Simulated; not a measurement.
# SiC (P6_3mc): band gap by G0W0 on HSE06, part 2 of 2

How far does one-shot GW move the HSE06 gap of SiC (P6_3mc)?

HSE06, then G0W0 on it, plane waves, PAW. Known limits of the many-body steps: finite bands, screening cutoff and k mesh; no spin-orbit coupling in G0W0.

So far. Step 2 (The starting point: HSE06): Over mesh and listed points the gap is 3.141 eV, from k = Γ to k = (0.500, 0.000, 0.000). The least direct gap found is 4.377 eV, at k = (0.500, 0.000, 0.000).

In doubt: masses and optical values from hybrid runs of this build are listed as unsure (step 3), which bears on the screening that GW takes from such a start.

### Step 3. G0W0 on the 6×6×2 mesh

G0W0 replaces the xc potential by a self-energy built once from the orbitals of the start. Levels are corrected in the window of bands that the input names, at points of the mesh.

This step: G0W0 on HSE06, plane waves, PAW.

The input, input.yaml:

```yaml
crystal:
  lattice:
    - [3.0756941497, 0.0, 0.0]
    - [-1.5378470748, 2.6636292679, 0.0]
    - [0.0, 0.0, 10.07064648]
  atoms:
    - { symbol: Si, position: [0.66666667, 0.33333333, 0.93784198] }
    - { symbol: Si, position: [0.33333333, 0.66666667, 0.43784198] }
    - { symbol: Si, position: [0.0, 0.0, 0.68789438] }
    - { symbol: Si, position: [0.0, 0.0, 0.18789438] }
    - { symbol: C, position: [0.66666667, 0.33333333, 0.74980259] }
    - { symbol: C, position: [0.33333333, 0.66666667, 0.24980259] }
    - { symbol: C, position: [0.0, 0.0, 0.50046005] }
    - { symbol: C, position: [0.0, 0.0, 0.00046005] }
kpoints:
  mp_grid: { grid: [6, 6, 2] }
hamiltonian:
  xc: hse06
scf:
  occupations: { method: fixed }
gw:
  n_empty_bands: 246
  ecut_chi: 120
  qp_bands: [v2, c2]
  qp_kpoints: band_edges
  screening: { model: contour_deformation }
```

Run with:

```bash
$ dft run input.yaml --threads 3 --pin off --max-ram 92160MiB --backend cuda --events-out ev --progress --plain --runs-dir out --devices 1 --max-vram 13GiB
```

Numbers of over 12 decimals in the logs are rounded to 6 here.

Output:

```text
GPUs: using 1 of 1 available (devices: 1).
[...]
GPU FFT provider: cuFFT
GPU libraries: cuBLAS 13.8.2, cuFFT 12.4.0, cuSOLVER 12.3.4
Crystal: 8 atoms, lattice volume = 82.504 Å³
Basis set: ecut = 420 eV, 1605 PW (Γ)
Bands: 24, of which v1, the nominal top of the filled ones, is band 16 counted from 1 (15 counted from 0)
Symmetry: 12 space group operations
[...]
k-points: 14 of 72
[...]
GPU buffer pool allocated for 41472 grid points (all kernels)
[...]
SCF iter   1: F=—  HF=-3548.589921 eV  |F-HF|=—  |Δ(HF+E_count)|=         —  Δρ=2.24e-3  dr2=3.99e-3  ethr=1.77e-3  ⟨swp⟩=8.8  Hψ=1849  notcnv=0
[...]
SCF iter   2: F=-3548.589935 eV  HF=-3548.589812 eV  |F-HF|=1.23e-4  |Δ(HF+E_count)|=   1.09e-4  Δρ=8.59e-4  dr2=3.20e-4  ethr=9.86e-7  ⟨swp⟩=2.2  Hψ=1879  notcnv=0
SCF 1 stopped early in 2 iterations: F = -3548.589935 eV  dr2 = 3.20e-4
[...]
GPU FFT provider: cuFFT
GPU libraries: cuBLAS 13.8.2, cuFFT 12.4.0, cuSOLVER 12.3.4
[...]
GPU buffer pool allocated for 41472 grid points (all kernels)
[...]
Frozen-core exchange: fock
SCF iter   1: F=—  HF=-3551.154544 eV  |F-HF|=—  |Δ(HF+E_count)|=         —  Δρ=5.44e-3  dr2=1.57e-2  ethr=1.00e-5  ⟨swp⟩=7.7  Hψ=1712  notcnv=0
[...]
SCF iter   5: F=-3551.156525 eV  HF=-3551.156529 eV  |F-HF|=4.12e-6  |Δ(HF+E_count)|=   1.04e-4  Δρ=1.14e-4  dr2=9.02e-6  ethr=1.45e-7  ⟨swp⟩=4.7  Hψ=1099  notcnv=0  defer=6
SCF 2 stopped early in 5 iterations: F = -3551.156525 eV  dr2 = 9.02e-6
[...]
hybrid outer 1: dexx = +1.063e-2 eV, tail = 2.73e-5 eV
GPU FFT provider: cuFFT
GPU libraries: cuBLAS 13.8.2, cuFFT 12.4.0, cuSOLVER 12.3.4
GPU buffer pool allocated for 41472 grid points (all kernels)
[...]
Frozen-core exchange: fock
SCF iter   1: F=—  HF=-3551.156451 eV  |F-HF|=—  |Δ(HF+E_count)|=         —  Δρ=4.28e-5  dr2=1.86e-6  ethr=4.27e-7  ⟨swp⟩=3.0  Hψ=767  notcnv=0
[...]
SCF iter   2: F=-3551.156451 eV  HF=-3551.156451 eV  |F-HF|=1.57e-9  |Δ(HF+E_count)|=   4.31e-7  Δρ=8.29e-6  dr2=4.01e-8  ethr=7.52e-11  ⟨swp⟩=3.1  Hψ=1879  notcnv=0
SCF 3 converged in 2 iterations: F = -3551.156451 eV  dr2 = 4.01e-8
[...]
NSCF: frozen V_eff on 14 k-points
Exchange-term sweep: 0 of 14 (spin, k) points
Exchange-term sweep: 1 of 14 (spin, k) points
Exchange-term sweep: 2 of 14 (spin, k) points
Exchange-term sweep: 3 of 14 (spin, k) points
Exchange-term sweep: 4 of 14 (spin, k) points
Exchange-term sweep: 5 of 14 (spin, k) points
Exchange-term sweep: 6 of 14 (spin, k) points
Exchange-term sweep: 7 of 14 (spin, k) points
Exchange-term sweep: 8 of 14 (spin, k) points
Exchange-term sweep: 9 of 14 (spin, k) points
Exchange-term sweep: 10 of 14 (spin, k) points
Exchange-term sweep: 11 of 14 (spin, k) points
Exchange-term sweep: 12 of 14 (spin, k) points
Exchange-term sweep: 13 of 14 (spin, k) points
Exchange-term sweep: 14 of 14 (spin, k) points
G₀W₀ screening: q 1/14
[... further progress lines ...]
[...]
Free energy (F): -3551.156451 eV
Frozen-core exchange: fock
[...]
Internal energy: -3551.156451 eV  (E = F + TS)
E sigma→0 (E₀):  -3551.156451 eV
Fermi energy:    8.990366 eV
[...]
--- Band table (eV; the first three rows and the last of 14) ---
  k-point 0: bands = [... 12 lower, 8.3508, 8.9405, 8.9904, 8.9904, 15.2847, 15.8960, 16.5675, 16.5863, ... 1 higher]
  k-point 1: bands = [... 12 lower, 8.7643, 8.7643, 8.7643, 8.7643, 15.5042, 15.5042, 17.0483, 17.0483, ... 1 higher]
  k-point 2: bands = [... 12 lower, 7.6505, 7.7162, 8.5819, 8.7193, 14.8771, 15.6136, 15.9117, 17.0932, ... 1 higher]
  k-point 13: bands = [... 12 lower, 5.9987, 5.9987, 6.3183, 6.3183, 13.2010, 13.2010, 16.9241, 16.9241, ... 1 higher]
  guard bands above this table: 3 of the run's 24 bands. The solve was not asked for them (output.publish_guard_bands: true or output.eigenvalues: true publishes all)
--- G₀W₀: contour deformation, 6 samples at zero and on the imaginary axis and 1 off it, 72 q-points, 246 empty bands' worth ---
  eigenvalues of the whole cell's RPA ε∞ on this k-mesh (on a slab, of 1 + 4πα/V) = 5.7201, 5.7487, 5.7487; static W/v taken at q = 0 is 0.174193
  bands read: the sum over 262 bands ends inside a degenerate multiplet in 1 slot, whose members it reads at an even weight; the widest, k=12: bands 262 to 263 (counted from 1) at 1/2 each
  gw.qp_kpoints: band_edges: 10 of 14 stored k-points solved, in 1 pass; an edge of the gap read off the rows below is read off those points alone
    valence top: of the k-points left out ik 8 came nearest to being solved in a further pass, in band 16 (counted from 1, as in the quasiparticle table): it holds the edge there only if its correction is more favourable than any solved in that band by at least 1.001 eV; those differ by 0.055 eV
    conduction bottom: of the k-points left out ik 10 came nearest to being solved in a further pass, in band 17 (counted from 1, as in the quasiparticle table): it holds the edge there only if its correction is more favourable than any solved in that band by at least 1.141 eV; those differ by 0.094 eV
    ik  band        ε_KS         Σx   Σc(E_QP)       V_xc       Z   E_QP_lin       E_QP  E_QP is
     0    15      8.9904   -18.4160     1.9962   -16.3357  0.8127     8.9061     8.9062  root
     0    16      8.9904   -18.4160     1.9962   -16.3357  0.8127     8.9061     8.9062  root
     0    17     15.2847    -8.9222    -4.5522   -13.7369  0.8237    15.5475    15.5471  root
     0    18     15.8960    -8.7271    -4.6596   -13.6501  0.8213    16.1598    16.1594  root
     1    15      8.7643   -18.4522     2.0455   -16.3165  0.8120     8.6741     8.6741  root
     1    16      8.7643   -18.4522     2.0455   -16.3165  0.8120     8.6741     8.6741  root
     1    17     15.5042    -8.8617    -4.5870   -13.7121  0.8230    15.7679    15.7675  root
     1    18     15.5042    -8.8617    -4.5870   -13.7121  0.8230    15.7679    15.7675  root
     2    15      8.5819   -18.3579     2.0167   -16.2459  0.8119     8.4865     8.4866  root
     2    16      8.7193   -18.5460     2.0588   -16.3978  0.8118     8.6299     8.6300  root
     2    17     14.8771    -7.2908    -4.4670   -11.9643  0.8286    15.0839    15.0836  root
     2    18     15.6136    -7.3287    -4.5991   -12.1444  0.8240    15.8305    15.8301  root
     3    15      8.3805   -18.5042     2.1219   -16.2826  0.8108     8.2807     8.2808  root
     3    16      8.3805   -18.5042     2.1219   -16.2826  0.8108     8.2807     8.2808  root
     3    17     15.0478    -7.3359    -4.5007   -12.0432  0.8276    15.2547    15.2544  root
     3    18     15.0478    -7.3359    -4.5007   -12.0432  0.8276    15.2547    15.2544  root
     4    15      7.5276   -18.1566     2.1696   -15.8647  0.8089     7.4051     7.4053  root
     4    16      8.0633   -18.6392     2.2063   -16.3289  0.8096     7.9592     7.9593  root
     4    17     12.9771    -7.2972    -4.1219   -11.6052  0.8344    13.1634    13.1632  root
     4    18     13.2194    -6.9416    -4.1719   -11.2915  0.8325    13.3976    13.3974  root
     5    15      7.6231   -18.5564     2.2876   -16.1528  0.8080     7.5071     7.5072  root
     5    16      7.6231   -18.5564     2.2876   -16.1528  0.8080     7.5071     7.5072  root
     5    17     13.1956    -7.1541    -4.1663   -11.5033  0.8334    13.3786    13.3784  root
     5    18     13.1956    -7.1541    -4.1663   -11.5033  0.8334    13.3786    13.3784  root
     6    15      7.2739   -18.4371     2.2974   -16.0175  0.8071     7.1516     7.1517  root
     6    16      7.7548   -18.6846     2.2788   -16.2967  0.8084     7.6455     7.6456  root
     6    17     12.1313    -7.1860    -3.9486   -11.3084  0.8351    12.3053    12.3051  root
     6    18     12.2845    -7.1375    -4.0297   -11.3422  0.8362    12.4595    12.4594  root
     7    15      7.2871   -18.5958     2.3661   -16.1087  0.8066     7.1660     7.1661  root
     7    16      7.2871   -18.5958     2.3661   -16.1087  0.8066     7.1660     7.1661  root
     7    17     12.5709    -7.2122    -4.0225   -11.4153  0.8342    12.7518    12.7516  root
     7    18     12.5709    -7.2122    -4.0225   -11.4153  0.8342    12.7518    12.7516  root
    12    15      5.8901   -17.9961     2.5155   -15.3316  0.8007     5.7410     5.7412  root
    12    16      7.1611   -18.7304     2.3788   -16.2373  0.8059     7.0467     7.0468  root
    12    17     13.9669    -6.8328    -4.2068   -11.2285  0.8303    14.1560    14.1557  root
    12    18     13.9669    -6.8328    -4.2068   -11.2285  0.8303    14.1560    14.1557  root
    13    15      6.3183   -18.3747     2.5154   -15.7200  0.8021     6.1790     6.1791  root
    13    16      6.3183   -18.3747     2.5154   -15.7200  0.8021     6.1790     6.1791  root
    13    17     13.2010    -6.6404    -4.1320   -10.9420  0.8355    13.3708    13.3706  root
    13    18     13.2010    -6.6404    -4.1320   -10.9420  0.8355    13.3708    13.3706  root
```

Run time: 51 s. Hardware: 1 × NVIDIA H100 80GB HBM3 (shared by 6 runs) with 3 threads of AMD EPYC 7R13 (Zen 3), shared host; peak memory 1.6 GiB; 33 s of CPU time.

This step gave:

```
bands summed                                    : 262
RPA ε∞ on this mesh (eigenvalues)               : 5.720, 5.749, 5.749
plane waves in the screening matrix             : 251
q-points in the mesh                            : 72
G0W0 gap over the corrected points              : 3.399 eV
k of the valence top                            : 0, 0, 0
k of the conduction bottom                      : 0, -0.5, 0
starting gap on the mesh                        : 3.141 eV
Z at the valence top                            : 0.8127
Z at the conduction bottom                      : 0.8351
least direct G0W0 gap over the corrected points : 4.659 eV
```

Over 10 of 14 irreducible mesh points the G0W0 gap is 3.399 eV, from k = Γ to k = (0.000, -0.500, 0.000). The HSE06 gap of this run on the mesh is 3.141 eV. The two states that bound the G0W0 gap lie that far apart at the start, so the correction of the gap is 3.399 − 3.141 = +0.258 eV.

Labels follow the order of the start: v1 is the top filled band, c1 the lowest empty one; levels that stay degenerate share a row, the window can cut a multiplet, doubted levels are not marked in this list, bands outside the window were not corrected, and the list may be a part of the corrected levels. Levels before and after the correction, in eV, zero at the valence-band top of each column:

```
       conduction bottom  valence top
HSE06               3.14         0.00
 G0W0               3.40         0.00
```

```
               level  occupation  energy (eV)
HSE06        Γ v2-v1           2        0.000
HSE06           Γ c1           0        6.294
HSE06           Γ c2           0        6.906
HSE06  (0 -0.5 0) v2           2       -1.716
HSE06  (0 -0.5 0) v1           2       -1.236
HSE06  (0 -0.5 0) c1           0        3.141
HSE06  (0 -0.5 0) c2           0        3.294
 G0W0        Γ v2-v1           2        0.000
 G0W0           Γ c1           0        6.641
 G0W0           Γ c2           0        7.253
 G0W0  (0 -0.5 0) v2           2       -1.754
 G0W0  (0 -0.5 0) v1           2       -1.261
 G0W0  (0 -0.5 0) c1           0        3.399
 G0W0  (0 -0.5 0) c2           0        3.553
```

The parts of the quasiparticle energy for the two states that bound the G0W0 gap, in eV on the run's own scale (QP = start + Σx + Σc − Vxc, with Σc at the quasiparticle energy):

```
             edge                       k  band   start       Σx      Σc      Vxc      Z      QP
      valence top                       Γ    15   8.990  −18.416   1.996  −16.336  0.813   8.906
conduction bottom  (0.000, -0.500, 0.000)    17  12.131   −7.186  −3.949  −11.308  0.835  12.305
```

For a hybrid start, Vxc holds its share of exact exchange.

### Step 4. Side by side

Each gap is the least one over the points named; times are wall times on shared hosts, not benchmarks. A G0W0 time includes the run's own self-consistent start. Runs with listed points see these and the mesh alone, so an edge that moves elsewhere is missed. Symmetry makes (0.500, 0.000, 0.000) and (0.000, -0.500, 0.000) one point.

```
     level   mesh       files, cutoff  bands summed, screening                            points  gap (eV)  valence top       conduction bottom  least direct gap (eV)  time
     HSE06  6×6×2  soft_2 PAW, 420 eV                        -            mesh and listed points     3.141            Γ   (0.500, 0.000, 0.000)                  4.377  18 s
G0W0@HSE06  6×6×2  soft_2 PAW, 420 eV              262, 120 eV  10 of 14 irreducible mesh points     3.399            Γ  (0.000, -0.500, 0.000)                  4.659  51 s
```

Computed less measured, in eV, for the reports listed at the start; nothing is added to the computed values:

```
                         row  computed (eV)  3.26 eV (quoted 2023)  3.2 eV (quoted 2020)  3.285 eV (quoted 2018)
                  HSE06, gap          3.141                 −0.119                −0.059                  −0.144
             G0W0@HSE06, gap          3.399                 +0.139                +0.199                  +0.114
G0W0@HSE06, least direct gap          4.659                 +1.399                +1.459                  +1.374
```

### Step 5. What came out

```yaml
hse06_gap_over_mesh_and_listed_points: 3.141 eV, from k = Γ to k = (0.500, 0.000, 0.000)
g0w0_hse06_gap_over_10_of_14_irreducible_mesh_points: 3.399 eV, from k = Γ to k = (0.000, -0.500, 0.000)
gw_settings: 6×6×2 mesh, 246 empty bands, screening to 120 eV
known_limits: finite bands, screening cutoff and k mesh; no spin-orbit coupling in G0W0
```

What this shows: Over 10 of 14 irreducible mesh points the G0W0 gap is 3.399 eV, from k = Γ to k = (0.000, -0.500, 0.000). The HSE06 gap of this run on the mesh is 3.141 eV. The two states that bound the G0W0 gap lie that far apart at the start, so the correction of the gap is 3.399 − 3.141 = +0.258 eV. The valence state moves by 8.906 − 8.990 = −0.084 eV and the conduction state by 12.305 − 12.131 = +0.174 eV, on the run's own scale; how far single levels stand from their limit in bands is not shown. Both edges that HSE06 shows over mesh and listed points lie at k points where levels were corrected. Levels at other points were not corrected, so a lower G0W0 gap elsewhere in the zone is not ruled out. No second run with other bands and screening cutoff is shown, so the distance to the basis limit is not known. On another start, G0W0@PBE runs of this series (6×6×2 mesh, soft_2 PAW; not shown as steps) give 2.756 eV with 103 bands and 60 eV, 3.009 eV with 262 bands and 120 eV and 3.136 eV with 545 bands and 200 eV. G0W0 on other starts in this series, not shown as steps and not all at these settings: 3.009 eV on PBE (6×6×2, soft_2 PAW, 262 bands, 120 eV) and 3.006 eV on LDA (6×6×2, soft_2 PAW, 262 bands, 120 eV). Against experiment, G0W0@HSE06 at 3.399 eV lies +0.139 eV from 3.26 eV (quoted 2023), +0.199 eV from 3.2 eV (quoted 2020) and +0.114 eV from 3.285 eV (quoted 2018). The differences hold parts that these runs do not separate: finite bands, cutoffs and mesh, points of the zone that were not corrected, the start of G0W0, spin-orbit coupling missing from it, static nuclei, no electron-hole attraction, a cell that is not a measured one, and what each experiment reads as the gap. How much each gives is not known from the steps shown. The G0W0 runs are scalar-relativistic. No pair of G0W0 runs that differ in the mesh alone is shown (6×6×2 is a supercell whose nearest images lie 18 Å apart), so the error from the mesh is not known here. G0W0 is shown with one set of atomic data (soft_2 PAW), so the error from the files is not known here.

[Paths, hosts, dates, memory and timing lines, banners, echoed tables and standing remarks are left out of the program output.]

[Logs are printed without paths, hosts, clocks, repeated set-up lines and the standing remarks that a program may print on its own settings, such as how far it seeks lower states.]

[Runs of the session that timed out or met a known fault of the program may be left out.]

[Cells called generated may have been cut or substituted from an entry of the Crystallography Open Database or the Materials Project.]

[Hosts, paths, dates, database ids (printed as entryN), source tags and the programs' standing remarks are cut or masked in the printed files.]

[Where an RPA ε∞ is given, it is that of the G0W0 mesh and is not shown converged in it. Names of k-points follow the symmetry that the program found, which can be lower than the space group named. Band edges on a path are those of the sampled points; other points can move an edge, and change direct to indirect where valleys lie close.]

[Hybrid gaps are those of their k-mesh and are not shown converged in it.]
